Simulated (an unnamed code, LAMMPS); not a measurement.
**Glassy CaAl2SiO6 (130 atoms) in motion**

Aim: follow glassy CaAl2SiO6 (130 atoms) for a short time with forces from DFT, then look at structure and electrons in the last frame.

Program: the unnamed code. Level of theory: Kohn-Sham DFT, PBE, PAW (set soft_2), plane waves. Results are calculated unless marked as measured.

**What experiment says.** A Ca0.33Al0.67Si0.33O2 glass plate was measured by high-energy x-ray diffraction at 20 K and the Si-O distance was fitted in the PDF (“Polyhedral units and network connectivity in calcium aluminosilicate glasses from high-energy x-ray diffraction”, 2000, arxiv:cond-mat/0007490): nearest Si–O distance 1.6 Å; nearest Al–O distance 1.75 Å; number of O about Al 3.95; nearest Ca–O distance 2.34 Å; number of O about Ca 5.3.

## 1. Set-up

The cell holds 130 atoms: 26 Al, 13 Ca, 78 O and 13 Si. Cell: a = 11.756 Å, b = 11.756 Å, c = 11.756 Å, α = 90.0°, β = 90.0°, γ = 90.0°. 130 atoms (26 Al, 13 Ca, 78 O, 13 Si) placed at random at 2.9 g/cm³, melted at 4500 K for 20 ps at fixed volume with the Morse and Coulomb pair potential with partial charges (Pedone, Malavasi, Menziani, Cormack and Segre, J. Phys. Chem. B 110, 11780 (2006)). Quenched from 4500 K to 300 K at 10 K/ps and fixed volume, held 5 ps.

Before any run, some limits are plain. The quench rate of 10 K/ps is orders of magnitude faster than experiment, which tends to freeze in extra defects. The starting topology of bonds comes from the classical model. Sampling is at Γ alone, for a cell whose shortest periodic width is 12 Å.

## 2. Making the structure

A classical potential makes the cell.

This step: classical MD, Morse and Coulomb pair potential with partial charges (Pedone, Malavasi, Menziani, Cormack and Segre, J. Phys. Chem. B 110, 11780 (2006)) (LAMMPS 22 Jul 2025 - Update 4).

The input, in.lmp:

```
# melt-quench of Al26Ca13O78Si13
units metal
atom_style charge
boundary p p p
region box block 0 11.7561 0 11.7561 0 11.7561
create_box 4 box
mass 1 26.9815   # Al
mass 2 40.0780   # Ca
mass 3 15.9990   # O
mass 4 28.0850   # Si
create_atoms 1 random 26 200328 NULL overlap 1.5 maxtry 2000
create_atoms 2 random 13 200335 NULL overlap 1.5 maxtry 2000
create_atoms 3 random 78 200342 NULL overlap 1.5 maxtry 2000
create_atoms 4 random 13 200349 NULL overlap 1.5 maxtry 2000
pair_style hybrid/overlay pedone 5.5 coul/long 8.0
pair_coeff * * coul/long
pair_coeff 1 3 pedone 0.361581 1.900442 2.164818 0.9   # Al-O
pair_coeff 2 3 pedone 0.030211 2.241334 2.923245 5   # Ca-O
pair_coeff 3 3 pedone 0.042395 1.379316 3.618701 22   # O-O
pair_coeff 3 4 pedone 0.340554 2.006700 2.100000 1   # Si-O
set type 1 charge 1.8
set type 2 charge 1.2
set type 3 charge -1.2
set type 4 charge 2.4
kspace_style pppm 1.0e-4
neigh_modify delay 0 every 1 check yes
thermo_style custom step time temp pe press density
thermo_modify norm yes
timestep 0.002
thermo 100
min_style cg
minimize 1e-4 1e-4 200 2000
reset_timestep 0
velocity all create 4500 200329 mom yes dist gaussian
# [... 11 lines left out ...]
fix md all nvt temp 4500 300 0.2
run 210000 post no
unfix md
thermo 1250
fix md all nvt temp 300 300 0.2
run 2500 post no
unfix md
write_dump all custom glass.dump id type xs ys zs modify sort id
```

Run with:

```sh
> lmp -in in.lmp -log none -nocite
```

Numbers of over 12 decimals in the logs are rounded to 6 here.

The program printed:

```text
LAMMPS (22 Jul 2025 - Update 4)
Created orthogonal box = (0 0 0) to (11.7561 11.7561 11.7561)
Created 26 atoms
Created 13 atoms
Created 78 atoms
Created 13 atoms
PPPM initialization ...
  G vector (1/distance) = 0.37533985
  grid = 12 12 12
  estimated relative force accuracy = 7.6430251e-05
   Step          Time           Temp          PotEng         Press         Density
         0   0              0             -2.3344976      745657.71      2.897998
        93   0.186          0             -13.44373      -16864.149      2.897998
93 steps with 130 atoms
Minimization stats:
  Stopping criterion = energy tolerance
[... 17 lines left out ...]
[... 1 line left out ...]
10000 steps with 130 atoms
   Step          Time           Temp          PotEng         Press         Density
[... 12 lines left out ...]
210000 steps with 130 atoms
   Step          Time           Temp          PotEng         Press         Density
    221000   442            302.50901     -13.5209       -27479.331      2.897998
    221250   442.5          288.83731     -13.528526     -40223.664      2.897998
    222500   445            300.95692     -13.52701      -37522.395      2.897998
    223500   447            303.70115     -13.520483     -30163.55       2.897998
2500 steps with 130 atoms
```

## 3. Single point at the start

The forces at the start show how far the geometry lies from a minimum of this functional.

The input, input.yaml:

```yaml
crystal:
  lattice:
    - [11.7561, 0.0, 0.0]
    - [0.0, 11.7561, 0.0]
    - [0.0, 0.0, 11.7561]
  atoms:
    - { symbol: Al, position: [0.23093, 0.36923, 0.4575] }
    - { symbol: Al, position: [0.30399, 0.26528, 0.02212] }
    - { symbol: Al, position: [0.30872, 0.9834, 0.04934] }
    - { symbol: Al, position: [0.10475, 0.60583, 0.49508] }
    - { symbol: Al, position: [0.22768, 0.08362, 0.43381] }
    - { symbol: Al, position: [0.27843, 0.18349, 0.2481] }
    - { symbol: Al, position: [0.55475, 0.28589, 0.94307] }
    - { symbol: Al, position: [0.08782, 0.02825, 0.66899] }
    - { symbol: Al, position: [0.86694, 0.13193, 0.67791] }
    - { symbol: Al, position: [0.73262, 0.61437, 0.15614] }
    - { symbol: Al, position: [0.1283, 0.79244, 0.69987] }
    - { symbol: Al, position: [0.69072, 0.40768, 0.32577] }
    - { symbol: Al, position: [0.97482, 0.45846, 0.13877] }
    - { symbol: Al, position: [0.96399, 0.40483, 0.40423] }
    - { symbol: Al, position: [0.08993, 0.9282, 0.9123] }
    - { symbol: Al, position: [0.49919, 0.37943, 0.52224] }
    - { symbol: Al, position: [0.46993, 0.14971, 0.4312] }
    - { symbol: Al, position: [0.46573, 0.70895, 0.58644] }
    - { symbol: Al, position: [0.5169, 0.48401, 0.76822] }
    - { symbol: Al, position: [0.34836, 0.95369, 0.58116] }
    - { symbol: Al, position: [0.51915, 0.22917, 0.18556] }
    - { symbol: Al, position: [0.84019, 0.05053, 0.91926] }
    - { symbol: Al, position: [0.73343, 0.08596, 0.1507] }
    - { symbol: Al, position: [0.07993, 0.29675, 0.64949] }
    - { symbol: Al, position: [0.30652, 0.51968, 0.65077] }
    - { symbol: Al, position: [0.10284, 0.0083, 0.18326] }
    - { symbol: Ca, position: [0.93698, 0.58061, 0.76081] }
    - { symbol: Ca, position: [0.58874, 0.06424, 0.67219] }
    - { symbol: Ca, position: [0.99172, 0.96423, 0.41806] }
    - { symbol: Ca, position: [0.02786, 0.68497, 0.2477] }
    - { symbol: Ca, position: [0.57306, 0.99807, 0.96354] }
    - { symbol: Ca, position: [0.82767, 0.85474, 0.6397] }
    [... 92 atom lines left out ...]
    - { symbol: Si, position: [0.63791, 0.9454, 0.3538] }
    - { symbol: Si, position: [0.76221, 0.38187, 0.6995] }
    - { symbol: Si, position: [0.21984, 0.44427, 0.20798] }
    - { symbol: Si, position: [0.96119, 0.20399, 0.23365] }
    - { symbol: Si, position: [0.45927, 0.81602, 0.19394] }
    - { symbol: Si, position: [0.29332, 0.75456, 0.39328] }
kpoints:
  mp_grid: { grid: [1, 1, 1] }
hamiltonian:
  xc: pbe
scf:
  occupations: { method: fixed }
output:
  forces: true
```

Run with:

```sh
> dft run input.yaml --threads 4 --pin off --max-ram 8192MiB --backend cpu --events-out ev --progress --plain --runs-dir out
```

The program printed:

```text
Engine: dft, aarch64-unknown-linux-gnu
Pseudopotentials: kind: paw
Pseudopotential: Al, paw, valence charge 3, recommended cutoff 420 eV (normal), Al.paw
Pseudopotential: Ca, paw, valence charge 10, recommended cutoff 420 eV (normal), Ca.paw
Pseudopotential: O, paw, valence charge 6, recommended cutoff 420 eV (normal), O.paw
Pseudopotential: Si, paw, valence charge 4, recommended cutoff 420 eV (normal), Si.paw
Functional definition: PBE
  parameter kappa = 0.804
  parameter beta = 0.066725
  exchange = pbe_x(kappa = kappa, mu = beta*pi^2/3)
  correlation = pbe_c(beta = beta)
Crystal: 130 atoms, lattice volume = 1624.762 Å³
Basis set: ecut = 420 eV, 31559 PW (Γ), exchange–correlation on 160×160×160 points (8 copies of the dense FFT grid, shifted against one another)
Bands: 494, of which v1, the nominal top of the filled ones, is band 364 counted from 1 (363 counted from 0)
Symmetry: 1 space group operations
Space group: P1 (ITA 1), of the structure as read, at distance tolerance 1.2e-4 Å
k-points: 1
Non-local potential: Al, projectors of the file, l = 0: 2, l = 1: 2, l = 2: 1
Non-local potential: Ca, projectors of the file, l = 0: 3, l = 1: 2, l = 2: 2
Non-local potential: O, projectors of the file, l = 0: 2, l = 1: 2, l = 2: 1
Non-local potential: Si, projectors of the file, l = 0: 2, l = 1: 2, l = 2: 2
PAW form: soft (Blöchl's): semilocal exchange-correlation on the pseudo side does not see the compensation charge
PAW one-centre angular grid: Al, 110 points (default); XC on 64 Gauss nodes
PAW one-centre angular grid: Ca, 110 points (default); XC on 64 Gauss nodes
PAW one-centre angular grid: O, 110 points (default); XC on 64 Gauss nodes
PAW one-centre angular grid: Si, 110 points (default); XC on 64 Gauss nodes
Initial density: superposition of atomic densities (neutral atoms: chi_scale 0, normalization atom), corrected by the library's trained network
Initial wavefunctions: pseudopotential atomic-orbital guess
Functional: x = pbe(κ = 0.804, μ = 0.219515), c = pbe(β = 0.066725)
SCF iter   1: F=—  HF=-90289.030555 eV  |F-HF|=—  |Δ(HF+E_count)|=         —  Δρ=2.19e-3  dr2=1.26e-1  ethr=1.77e-3  ⟨swp⟩=8.0  Hψ=1582  notcnv=0  defer=128
preconditioner: auto → Resta (q_TF=auto, 2.387 Å⁻¹)  ε∞=3.3  [insulator: Δε(μ)=3.462 eV  Ē_g=16.138 eV  n_scr=364 (ndim 8)  ℏωp=24.4 eV  f_vac=0.055  ε∞_Penn≈3.3]
SCF iter   2: F=—  HF=-90289.040657 eV  |F-HF|=—  |Δ(HF+E_count)|=   1.01e-2  Δρ=1.23e-3  dr2=2.89e-2  ethr=1.73e-5  ⟨swp⟩=4.0  Hψ=845  notcnv=0  defer=128
SCF iter   3: F=—  HF=-90289.042297 eV  |F-HF|=—  |Δ(HF+E_count)|=   1.64e-3  Δρ=5.59e-4  dr2=8.52e-3  ethr=3.97e-6  ⟨swp⟩=3.0  Hψ=624  notcnv=0  defer=112
automatic band count: iteration 3 solves 478 bands in place of 494: the levels show a gap, and the empty bands left out lie too high to hold charge; the band table lists the bands solved (type scf.n_extra_bands for more)
SCF iter   4: F=—  HF=-90289.042050 eV  |F-HF|=—  |Δ(HF+E_count)|=   2.47e-4  Δρ=1.96e-4  dr2=6.89e-4  ethr=1.17e-6  ⟨swp⟩=2.0  Hψ=622  notcnv=0  defer=112
SCF iter   5: F=—  HF=-90289.042075 eV  |F-HF|=—  |Δ(HF+E_count)|=   2.53e-5  Δρ=1.03e-4  dr2=1.67e-4  ethr=9.46e-8  ⟨swp⟩=2.0  Hψ=621  notcnv=0  defer=112
SCF iter   6: F=—  HF=-90289.042117 eV  |F-HF|=—  |Δ(HF+E_count)|=   4.15e-5  Δρ=4.86e-5  dr2=3.36e-5  ethr=2.29e-8  ⟨swp⟩=2.0  Hψ=663  notcnv=0  defer=112
SCF iter   7: F=—  HF=-90289.041692 eV  |F-HF|=—  |Δ(HF+E_count)|=   4.24e-4  Δρ=1.51e-5  dr2=3.62e-6  ethr=4.62e-9  ⟨swp⟩=2.0  Hψ=842  notcnv=0  defer=112
SCF iter   8: F=—  HF=-90289.041695 eV  |F-HF|=—  |Δ(HF+E_count)|=   2.42e-6  Δρ=1.02e-5  dr2=1.48e-6  ethr=4.97e-10  ⟨swp⟩=2.0  Hψ=674  notcnv=0  defer=112
SCF iter   9: F=-90289.041695 eV  HF=-90289.041695 eV  |F-HF|=3.92e-8  |Δ(HF+E_count)|=   1.64e-7  Δρ=2.29e-6  dr2=8.50e-8  ethr=1.37e-11  ⟨swp⟩=3.0  Hψ=1530  notcnv=0
SCF 1 converged in 9 iterations: F = -90289.041695 eV  dr2 = 8.50e-8
  greatest PAW one-centre occupation: 0.995 electrons in one spin orbital (limit 2), on the Ca atom at site 37 (counted from 0), in its partial waves of l = 0
SCF converged after 9 iterations
Free energy (F): -90289.041695 eV
Harris-Foulkes:  -90289.041695 eV  (|F-HF|=3.92e-8)
Internal energy: -90289.041695 eV  (E = F + TS)
E sigma→0 (E₀):  -90289.041695 eV
Fermi energy:    5.209774 eV
--- Per-component energies (eV) ---
  E_band       = -3090.052938
  E_kinetic    = 18787.594670
  E_local      = -43628.404884  (includes V_loc(G=0)·N_el)
  E_nonlocal   = 5153.303887
  E_hartree    = 15739.835126
  E_xc         = -9389.246405
  E_vxc        = -11058.889861  (∫ρ·V_xc dr)
  E_paw        = -42370.609460  (= ΣΔE_a)
  E_vpaw       = -3823.523267  (= ΣTr[D̂ρ^β])
  E_aug_tail   = 0.197314  (compensation charges beyond the density's cutoff)
  E_ewald      = -34581.711943
  E_smearing   = -0.000000  (= −TS)
  E_closure    = -0.000000  (closes the sum)
  Σ components = -90289.041695   (vs F -90289.041695, Δ=0.00e0)
--- Forces (eV/Å), atoms counted from 1 ---
  atom   1  Al     1.18916639    -0.41896917     0.98053357
  atom   2  Al     1.26357545    -0.29611435    -0.11141628
  atom   3  Al    -1.97774377     1.24152749    -0.78957903
  atom   4  Al    -1.08905694    -0.78867812     0.22485232
  atom   5  Al    -0.95630145     1.24668389    -0.93952536
  atom   6  Al    -0.47152985     0.21128645    -0.49139898
  atom   7  Al     0.49290274     1.49689775     0.04290834
  atom   8  Al     0.47100543    -0.40259344     2.68934128
  atom   9  Al    -0.34994639     0.28343857    -1.18109565
  atom  10  Al     1.61353133    -0.27194655     1.25820534
  atom  11  Al    -0.92472937     0.98685410    -0.95122791
  atom  12  Al     0.65277985    -3.06017519     1.07664314
  atom  13  Al    -1.20249231    -2.26037098    -0.03093180
  atom  14  Al    -2.18041292    -0.98750546    -2.48238603
[...]
atom 129  Si    -1.36205403    -0.82471472     1.94449822
  atom 130  Si     2.50412958    -1.59398169     0.73036121
  max |Σ_I F_I| component: 1.39e-4 eV/Å
```

Elapsed: 35 s, on 4 threads of Arm Neoverse N1, shared host; peak memory 2.1 GiB.

The run gave:

```
free energy            : -90289.0417 eV
free energy per atom   : -694.5311 eV/atom
SCF cycles             : 9
r.m.s. force component : 1.27 eV/Å
longest force          : 4.208 eV/Å
Fermi energy           : 5.21 eV
```

The r.m.s. force component of 1.3 eV/Å sets the starting point.

Length of the force by element:

```tsv
element	coordination	atoms	mean length of the force (eV/Å)	spread	least	most
Al	all	26	2.15	0.802	0.713	3.83
Ca	all	13	0.862	0.461	0.302	1.85
O	all	78	1.97	0.935	0.309	4.21
Si	all	13	2.75	0.949	0.685	4.03
```

(Part 1 of 3 ends here.)

[Logs are printed without paths, hosts, clocks, repeated set-up lines and the standing remarks that a program may print on its own settings, such as how far it seeks lower states.]

[Hosts, paths, dates, database ids (printed as entryN), source tags and the programs' standing remarks are cut or masked in the printed files.]
